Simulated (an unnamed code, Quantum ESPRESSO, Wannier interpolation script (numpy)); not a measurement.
# Mn3SnN: cost and accuracy of the Hall conductivities

Cheaper and tighter settings are run for Mn3SnN. Which results move, and what do they cost?

Program: the unnamed code. Level of theory: PBE, plane waves, spinors with spin–orbit coupling; Wannier interpolation. Results are calculated unless marked as measured.

## 1. Starting point

It takes space group Pm-3m (No. 221, cubic). Conventional cell: a = 3.879 Å, b = 3.879 Å, c = 3.879 Å, α = 90.00°, β = 90.00°, γ = 90.00°. Mn has 2 N at 1.94 Å nearest. Sn has 12 Mn at 2.74 Å nearest. Nearest to N lie 6 Mn at 1.94 Å. Farther neighbours and most contacts between anions are not listed.

The cell is taken from the Materials Project. The cell comes from a database of computed structures and need not be a phase that has been made.

## 2. Self-consistent run, the unnamed code

Anomalous and spin Hall currents need spin–orbit coupling here, so the states are spinors from the start. The run fixes the density and the energy scale for the windows of the Wannier step. With the coupling on, the direction of the moments lowers the symmetry and decides which components may be finite. A path through the zone is solved too, as a test for the model.

Starting order: Gamma4g triangular.

File input.yaml:

```yaml
crystal:
  lattice:
    - [3.878941, 0.0, 0.0]
    - [0.0, 3.878941, 0.0]
    - [0.0, 0.0, 3.878941]
  atoms:
    - { symbol: Mn, position: [0.0, 0.5, 0.5], spin: 3.0, spin_axis: [-0.81649658, 0.40824829, 0.40824829] }
    - { symbol: Mn, position: [0.5, 0.5, 0.0], spin: 3.0, spin_axis: [0.40824829, 0.40824829, -0.81649658] }
    - { symbol: Mn, position: [0.5, 0.0, 0.5], spin: 3.0, spin_axis: [0.40824829, -0.81649658, 0.40824829] }
    - { symbol: Sn, position: [0.0, 0.0, 0.0] }
    - { symbol: "N", position: [0.5, 0.5, 0.5] }
kpoints:
  mp_grid: { grid: [5, 5, 5] }
  band_path:
    path:
      - [0.0, 0.0, 0.0]
      - [0.0, 0.5, 0.0]
      - [0.5, 0.5, 0.0]
      - [0.0, 0.0, 0.0]
      - [0.5, 0.5, 0.5]
      - [0.0, 0.5, 0.0]
    npoints: 15
scf:
  occupations: { method: fermi_dirac, width: 0.05 }
  n_extra_bands: 42
  max_iter: 120
hamiltonian:
  xc: pbe
  pseudopotentials: { kind: nc_fr }
magnetization:
  noncollinear: true
  spin_orbit: true
basis:
  ecutwfc: 910.0
output:
  write_bands: true
  eigenvalues: true
checkpoint:
  write: ck
```

Run with:

```console
$ dft run input.yaml --threads 16 --pin off --max-ram 30720MiB --backend cpu --events-out ev --progress --plain --runs-dir out
```

Numbers of over 12 decimals in the logs are rounded to 6 here.

The program printed:

```text
Warning: basis.ecutwfc = 910 eV is below the records' recommended 1306.14654 eV, and the density's cutoff is lower with it unless basis.ecutrho_ratio is high enough to keep the records' density cutoff: compare with a run at a higher cutoff
scf.n_extra_bands = 42 over 64 filled bands (N_el = 64.0): the run solves 106 bands
Engine: dft, x86_64-unknown-linux-gnu
Pseudopotentials: kind: nc_fr
[...]
k-point 0: bands = [... 60 lower, 18.9955, 19.0017, 19.0291, 19.0345, 19.1093, 19.1808, 19.3642, 19.4037, ... 38 higher]
  k-point 1: bands = [... 60 lower, 18.1971, 18.3183, 18.6409, 18.9535, 19.2643, 19.3229, 19.3886, 19.4354, ... 38 higher]
  k-point 2: bands = [... 60 lower, 18.0658, 18.1225, 18.5905, 18.8369, 18.8448, 18.8875, 18.9106, 19.3660, ... 38 higher]
  k-point 18: bands = [... 60 lower, 17.4335, 17.4554, 17.4650, 18.2133, 18.2285, 19.4905, 19.4941, 19.5443, ... 38 higher]
[key lines of the parts left out:]
SCF converged after 15 iterations
Magnetization: |M| = 0.0022 μB,  M = (-0.0013, -0.0013, -0.0013) μB
Free energy (F): -11315.756181 eV
Fermi energy:    18.786701 eV
```

It took 12 s on 16 threads of Intel Xeon 6975P-C (Granite Rapids), shared host; peak memory 4.1 GiB.

Numbers from this step:

```
Fermi energy  : 18.79 eV
magnetization : 0 μB
```

The run ends non-collinear, in the typed pattern.

The cutoff lies under the one recommended for these potentials, to save time; total energies need not be converged at it.

## 3. Overlaps and projections

The dense sums are done on a tight-binding model made from this coarse mesh. The frozen window covers the Fermi energy, where the model has to be best; the outer window reaches high to give the trial orbitals states to project on.

Trial orbitals: Mn 4s, Mn 4p, Mn 3d, Sn 5s, Sn 5p, N 2s and N 2p (70 spinor functions). The windows are counted from the Fermi energy of the run before: outer to 48.0 eV above it, frozen to 2.0 eV.

input.yaml, the sections that differ from step 2:

```yaml
kpoints:
  mp_grid: { grid: [5, 5, 5] }
checkpoint:
  read: ck
  post_process_only: true
output:
  wannier:
    kmesh: [3, 3, 3]
    projections:
      - { species: Mn, l: s, shell: 4 }
      - { species: Mn, l: p, shell: 4 }
      - { species: Mn, l: d, shell: 3 }
      - { species: Sn, l: s, shell: 5 }
      - { species: Sn, l: p, shell: 5 }
      - { species: "N", l: s, shell: 2 }
      - { species: "N", l: p, shell: 2 }
    seedname: w
    disentanglement:
      window: [1.08, 66.79]
      frozen_window: [1.08, 20.79]
      conv_tol: 1.0e-07
      mix: 1.0
    minimise: true
    conv_tol: 1.0e-05
    max_iter: 1500
    write_tb: true
    ahc: { kmesh: [12, 12, 12], sigma_tolerance_s_per_cm: 25.0 }
# crystal, scf, hamiltonian, magnetization, basis: as in step 2
```

The program printed:

```text
[...]
Mn: the file doesn't list 4p, so it is added from the neutral free atom
[...]
Crystal: 5 atoms, lattice volume = 58.363 Å³
Basis set: ecut = 910 eV, 3743 PW (Γ)
Bands: 106, of which v1, the nominal top of the filled ones, is band 64 counted from 1 (63 counted from 0)
Symmetry: 6 space group operations + 6 with time reversal
[...]
k-points: 19 of 125 (time reversal used)
[...]
WARN: <dir> 2778 periodic images of 2696 elements of H(R) lie 4.88e-4 to 1.95e-3 Å beyond their element's nearest image, near the 9.77e-4 Å window within which an element is shared among its images; whether they share it moves the interpolated H(k) by 6.7e-2 eV (Frobenius norm, root mean square over the Brillouin zone); at the model's own mesh points H(k) does not change
[key lines of the parts left out:]
Magnetization: |M| = 0.0022 μB,  M = (-0.0013, -0.0013, -0.0013) μB
Free energy (F): -11315.756181 eV
Fermi energy:    18.786701 eV
```

Run time: 82 s. Hardware: 16 threads; peak memory 4.2 GiB.

This step gave:

```
gauge-invariant spread                         : 40.94 Å²
total spread                                   : 53.12 Å²
line searches of the spread                    : 97
subspace iterations                            : 51
mean miss of frozen states between mesh points : 0.01135 eV
```

## 4. Sums over the zone

Now the model is summed over the zone. Several meshes show the convergence; the finer ones use the symmetry of the state to skip equivalent points.

A script picks the subspace from the projections, lowers the spread by a short descent, and takes spin and orbital operators from the orthonormalised projections. Pairs of states closer than 0.02 eV are damped in the spin and orbital sums (the key broadening serves the optics alone). Meshes are rounded to multiples of the Wannier mesh, and the results are averaged over the point group, which imposes its zeros and equalities. The tops of the windows are set anew from the energies on the Wannier mesh. The key l_leaves_out drops the listed p shells from the orbital operator. Vectors are given as (σ_yz, σ_zx, σ_xy). The axis is that of the majority spin, which the programs print as a positive magnetization (up less down electrons); the magnetic moment of electrons points against their spin, so papers that count along it give the other sign.

File berry.in:

```
seed = w
model = projections
fermi_energy = 18.78670
temperature = 300
threads = 16
electrons = 30
moments = -1.701 0.850 0.850  0.850 0.850 -1.701  0.850 -1.701 0.850  0.000 0.000 0.000  -0.000 -0.000 -0.000
meshes = 24 24 24  54 54 54  81 81 81
reduce_mesh = true
outer_window = 1.08 65.88
frozen_window = 1.08 20.79
subspace_iterations = 15
spread_steps = 150
start = atomic
l_leaves_out = 4 5 6  # p shells of the metals
broadening = 0.1
plane = -0.5 -0.0 -0.5  1 0 0  0 0 1
plane_points = 61
node_window = 0.2
node_mesh = 10
tight_binding_limit = true
bands_file = bands.tsv
path = 0 0 0  0 0.5 0  0.5 0.5 0  0 0 0  0.5 0.5 0.5  0 0.5 0
check_window = 1.5
```

Run with:

```console
$ python berry.py berry.in
```

The program printed:

```text
Wannier interpolation of Berry-phase quantities

 bands 208, functions 70, k-points 27 (3 3 3), neighbours 6
 states in the outer window: 154 to 172; frozen: 39 to 44
 subspace: Omega_I = 40.9137 A^2 after 15 iterations; least singular value of the projections 9.41e-02; spread descent 150 steps; share on the trial orbitals 0.9822
 total spread 53.1643 A^2
   n      centre (A)                     spread (A^2)
   1    0.0007    2.6059    1.9428     0.8511
   2   -0.0011    1.2565    1.9434     0.8567
   3    2.6252    1.9135    0.0014     0.8634
   4    1.9304    1.2776    0.0014     0.8473
   5    1.2736   -0.0015    1.9347     0.8502
   6    1.2560    0.0005    1.9370     0.8570
[...]
sums are averaged over 12 operations of the point group (6 with time reversal)
 Fermi level of the model for 30 electrons at 300 K: 18.7964 eV (+10 meV from the typed one)

 bands on the path within 1.5 eV of the Fermi level: miss against the run's own, r.m.s. 31.5 meV, largest 152 meV (2241 levels)
 model ready after 33 s

 anomalous Hall conductivity at the Fermi level (S/cm)
   mesh            T = 0: yz          zx          xy    |  T: yz          zx          xy       seconds   points summed
   24   24   24        457.7       457.7       457.7  |       401.9       401.9       401.9      14.3     13824
   54   54   54        520.1       520.1       520.1  |       463.4       463.4       463.4      14.7     15660
   81   81   81        485.6       485.6       485.6  |       414.9       414.9       414.9      44.4     49518
 mesh 24 24 24: spin Hall z:xy x:yz y:zx      -8.3      -8.3      -8.3; orbital    1863.9    1863.9    1863.9; Nernst   0.201   0.201   0.201
 mesh 54 54 54: spin Hall z:xy x:yz y:zx      -8.6      -8.6      -8.6; orbital    1884.8    1884.8    1884.8; Nernst  -0.334  -0.334  -0.334
 mesh 81 81 81: spin Hall z:xy x:yz y:zx     -11.0     -11.0     -11.0; orbital    1894.0    1894.0    1894.0; Nernst  -0.123  -0.123  -0.123
 without the off-diagonal position elements, mesh 54 54 54, at T:       463.5       463.5       463.5
 largest part removed by the averaging on the shifted mesh 24 24 24 (noise of model and mesh): ahc 98, shc 57, ohc 90

 at the Fermi level, T = 300 K: states below 30.000, density of states 4.416 /eV a cell
 anomalous Nernst conductivity yz zx xy (A/(m K)):    -0.123    -0.123    -0.123
 plasma energies xx yy zz (eV):    2.905    2.905    2.905
 spin moment of the model (muB):   -0.001   -0.001   -0.001
 orbital moment about the atoms (muB):  -0.0266  -0.0266  -0.0266
 spin Hall conductivity ((hbar/e) S/cm); rows current, columns field
   x         0.0       55.0      -55.0
           -25.3        4.2      -11.0
            25.3       11.0       -4.2
   y        -4.2       25.3       11.0
           -55.0        0.0       55.0
           -11.0      -25.3        4.2
   z         4.2      -11.0      -25.3
            11.0       -4.2       25.3
            55.0      -55.0        0.0
 orbital (atom-centred) Hall conductivity ((hbar/e) S/cm); rows current, columns field
   x         0.0       18.5      -18.5
           -33.5       33.6     1894.0
            33.5    -1894.0      -33.6
   y       -33.6       33.5    -1894.0
           -18.5        0.0       18.5
          1894.0      -33.5       33.6
   z        33.6     1894.0      -33.5
         -1894.0      -33.6       33.5
            18.5      -18.5        0.0
[...]
curvature map on 61 x 61 points: largest |Omega| x y z (A^2)     3966.6      177.5     4433.6

 touching points of neighbouring bands within 0.2 eV: 40 found (16 s; the search isn't exhaustive)
    k (fractional)              lower band  E-EF (eV)  Chern number
   0.0208   0.0206   0.0077       28       0.171       -1
   0.0002  -0.2819  -0.4694       31       0.152 line or unresolved
  -0.2823  -0.0082   0.4871       31       0.151 line or unresolved
  -0.4950   0.1799   0.0734       30      -0.015 line or unresolved
   0.0007  -0.4760  -0.2820       31       0.153 line or unresolved
  -0.4776  -0.2821  -0.0001       31       0.152 line or unresolved
  -0.2823  -0.4751   0.0002       31       0.152 line or unresolved
   0.4919  -0.0061  -0.2825       31       0.151 line or unresolved
  -0.4181   0.0136   0.0135       31       0.047       -1
   0.0130  -0.4184   0.0135       31       0.047       -1
   0.0136   0.0134  -0.4183       31       0.047       -1
   0.0505   0.1474   0.4977       30      -0.029 line or unresolved
   0.4457  -0.0748  -0.0759       31       0.113       +1
  -0.4957   0.0579   0.1597       30      -0.023 line or unresolved
   0.0678   0.4993   0.1746       30      -0.017 line or unresolved
  -0.0763  -0.0769   0.4478       31       0.114       +1
   0.1713   0.0661   0.4930       30      -0.018       -1
  -0.0691  -0.1734  -0.4988       30      -0.015       +1
  -0.0767   0.4478  -0.0779       31       0.116       +1
  -0.1637   0.4633   0.2214       30      -0.078 line or unresolved
  -0.1320   0.4948   0.2217       30      -0.047 line or unresolved
  -0.0663  -0.4951  -0.1740       30      -0.018 line or unresolved
  -0.0530   0.0296   0.4940       30      -0.070       -1
  -0.0315   0.1376  -0.3985       30       0.035 line or unresolved
   0.4953  -0.0474   0.0342       30      -0.070       -1
  -0.0008  -0.0008   0.4073       30       0.039       -1
  -0.0008   0.4074  -0.0008       30       0.038       -1
   0.4965  -0.0635  -0.1686       30      -0.020 line or unresolved
   0.4072  -0.0008  -0.0009       30       0.039       -1
   0.4911   0.0271  -0.0564       30      -0.070       -1
   0.0297   0.4927  -0.0545       30      -0.068       -1
   0.4864   0.0433   0.1324       30      -0.033 line or unresolved
  -0.0500   0.4926   0.0300       30      -0.073       -1
   0.1342  -0.3396  -0.0482       30       0.158 line or unresolved
   0.0443   0.4763   0.1336       30      -0.029 line or unresolved
   0.2825   0.4852  -0.0011       31       0.151 line or unresolved
   0.0284  -0.0537   0.4902       30      -0.070       -1
   0.4818   0.1318   0.0453       30      -0.031 line or unresolved
   0.4884  -0.1825  -0.0715       30      -0.017 line or unresolved
  -0.4029  -0.0322   0.1358       30       0.030 line or unresolved

 done after 149 s
```

The job ended after 2.5 min (16 threads; peak memory 0.73 GiB; 24 min of CPU time).

The model follows the run's bands within 1.5 eV of the Fermi energy to 31 meV r.m.s. and 152 meV at worst, inside the 50 and 400 meV that were set as limits.

On the meshes from coarse to fine the Hall conductivity along the Hall vector at 300 K reads 696, 803 and 719 S/cm. The last step changes it by about 12 %, so the sum is not converged.

T = 300 K, mesh [81, 81, 81]. Anomalous Hall conductivity, yz = zx = xy against shift of the Fermi energy, zero at the neutral filling:

shift of the Fermi energy (eV), anomalous Hall conductivity, yz = zx = xy (S/cm) and a bar from the least value:
```
    -1.50        235 ########################
    -1.40        320 ###########################
    -1.30        149 #####################
    -1.20       -188 ###########
    -1.10       -228 #########
    -1.00        -15 ################
    -0.90       -268 ########
    -0.80       -288 #######
    -0.65       -232 #########
    -0.55       -203 ##########
    -0.45       -119 #############
    -0.35        -30 ################
    -0.25        -12 ################
    -0.15        -17 ################
    -0.05        335 ###########################
     0.00        415 ##############################
     0.05        341 ############################
     0.15        197 #######################
     0.25        180 ######################
     0.35        -17 ################
     0.45       -514 
     0.55       -316 ######
     0.65       -171 ###########
     0.80       -372 #####
     0.90       -238 #########
     1.00       -280 ########
     1.10       -417 ###
     1.20       -460 ##
     1.30       -148 ############
     1.40         65 ###################
     1.50       -353 #####
```

## 5. Self-consistent run, the unnamed code

The chain is run anew with the cutoff, the self-consistent mesh, the Wannier mesh and the top of the frozen window raised together, so their effects aren't told apart.

Starting order: Gamma4g triangular.

input.yaml, the sections that differ from step 3:

```yaml
kpoints:
  mp_grid: { grid: [6, 6, 6] }
  band_path:
    path:
      - [0.0, 0.0, 0.0]
      - [0.0, 0.5, 0.0]
      - [0.5, 0.5, 0.0]
      - [0.0, 0.0, 0.0]
      - [0.5, 0.5, 0.5]
      - [0.0, 0.5, 0.0]
    npoints: 15
basis:
  ecutwfc: 1040.0
output:
  write_bands: true
  eigenvalues: true
checkpoint:
  write: ck
# crystal, scf, hamiltonian, magnetization: as in step 3
```

Run with:

```console
$ dft run input.yaml --threads 16 --pin off --max-ram 30720MiB --backend cpu --events-out ev --progress --plain --runs-dir out
```

The program printed:

```text
[...]
Crystal: 5 atoms, lattice volume = 58.363 Å³
Basis set: ecut = 1040 eV, 4457 PW (Γ)
Bands: 106, of which v1, the nominal top of the filled ones, is band 64 counted from 1 (63 counted from 0)
Symmetry: 6 space group operations + 6 with time reversal
[...]
k-points: 32 of 216 (time reversal used)
[...]
k-point 0: bands = [... 60 lower, 18.9985, 19.0042, 19.0261, 19.0376, 19.1046, 19.1968, 19.3615, 19.4013, ... 38 higher]
  k-point 1: bands = [... 60 lower, 18.2885, 18.4146, 18.6612, 18.9651, 19.2478, 19.3136, 19.3754, 19.4234, ... 38 higher]
  k-point 2: bands = [... 60 lower, 17.9918, 18.0779, 18.5904, 18.8581, 18.9944, 19.0408, 19.0714, 19.3523, ... 38 higher]
  k-point 31: bands = [... 60 lower, 17.1851, 17.2185, 17.2985, 18.0145, 18.0149, 19.4484, 19.4577, 19.4742, ... 38 higher]
[key lines of the parts left out:]
SCF converged after 15 iterations
Magnetization: |M| = 0.0017 μB,  M = (-0.0010, -0.0010, -0.0010) μB
Free energy (F): -11317.329686 eV
Fermi energy:    18.789127 eV
```

The job ended after 23 s (16 threads; peak memory 5 GiB).

Numbers from this step:

```
Fermi energy  : 18.79 eV
magnetization : 0 μB
```

The run ends non-collinear, in the typed pattern.

Against the run before, the free energy moves by -315 meV an atom.

## 6. Wannier functions

The Wannier step is made anew for this run.

Trial orbitals: Mn 4s, Mn 4p, Mn 3d, Sn 5s, Sn 5p, N 2s and N 2p (70 spinor functions). The windows are counted from the Fermi energy of the run before: outer to 48.0 eV above it, frozen to 3.0 eV.

input.yaml, the sections that differ from step 5:

```yaml
kpoints:
  mp_grid: { grid: [6, 6, 6] }
checkpoint:
  read: ck
  post_process_only: true
output:
  wannier:
    kmesh: [4, 4, 4]
    projections:
      - { species: Mn, l: s, shell: 4 }
      - { species: Mn, l: p, shell: 4 }
      - { species: Mn, l: d, shell: 3 }
      - { species: Sn, l: s, shell: 5 }
      - { species: Sn, l: p, shell: 5 }
      - { species: "N", l: s, shell: 2 }
      - { species: "N", l: p, shell: 2 }
    seedname: w
    disentanglement:
      window: [1.07, 66.79]
      frozen_window: [1.07, 21.79]
      conv_tol: 1.0e-07
      mix: 1.0
    minimise: true
    conv_tol: 1.0e-05
    max_iter: 1500
    write_tb: true
    ahc: { kmesh: [12, 12, 12], sigma_tolerance_s_per_cm: 50.0 }
# crystal, scf, hamiltonian, magnetization, basis: as in step 5
```

The program printed:

```text
[...]
Mn: the file doesn't list 4p, so it is added from the neutral free atom
[...]
Crystal: 5 atoms, lattice volume = 58.363 Å³
Basis set: ecut = 1040 eV, 4457 PW (Γ)
Bands: 106, of which v1, the nominal top of the filled ones, is band 64 counted from 1 (63 counted from 0)
Symmetry: 6 space group operations + 6 with time reversal
[...]
k-points: 32 of 216 (time reversal used)
[...]
k-point 0: bands = [... 60 lower, 18.9985, 19.0042, 19.0261, 19.0376, 19.1046, 19.1968, 19.3615, 19.4013, ... 38 higher]
  k-point 1: bands = [... 60 lower, 18.2885, 18.4146, 18.6612, 18.9651, 19.2478, 19.3136, 19.3754, 19.4234, ... 38 higher]
  k-point 2: bands = [... 60 lower, 17.9918, 18.0779, 18.5904, 18.8581, 18.9944, 19.0408, 19.0714, 19.3523, ... 38 higher]
  k-point 31: bands = [... 60 lower, 17.1851, 17.2185, 17.2985, 18.0145, 18.0149, 19.4484, 19.4577, 19.4742, ... 38 higher]
[...]
[key lines of the parts left out:]
Magnetization: |M| = 0.0017 μB,  M = (-0.0010, -0.0010, -0.0010) μB
Free energy (F): -11317.329686 eV
Fermi energy:    18.789127 eV
```

Wall time 88 s (16 threads); peak memory 9.1 GiB.

Numbers from this step:

```yaml
gauge_invariant_spread: 43.06 Å²
total_spread: 55.60 Å²
line_searches_of_the_spread: 119
subspace_iterations: 73
mean_miss_of_frozen_states_between_mesh_points: 0.008706 eV
```

The run warns that some states missed the solver's threshold; the test on the path below shows whether that reached the model.

(Part 1 of 3 ends here.)

[Logs and program files are shortened in this print: banners, set-up blocks, solver, clock and traceback lines can be left out without a mark of their own.]

[Logs are printed without paths, hosts, clocks, repeated set-up lines and the standing remarks that a program may print on its own settings, such as how far it seeks lower states.]

[Hosts, paths, dates, database ids (printed as entryN), source tags and the programs' standing remarks are cut or masked in the printed files.]

[Where a cell is said to come from a database of computed structures, the database is the Materials Project.]

[Lattice constants of own cells that a recipe calls measured were typed without a cited source.]

[This study's Quantum ESPRESSO runs used version 7.5.]
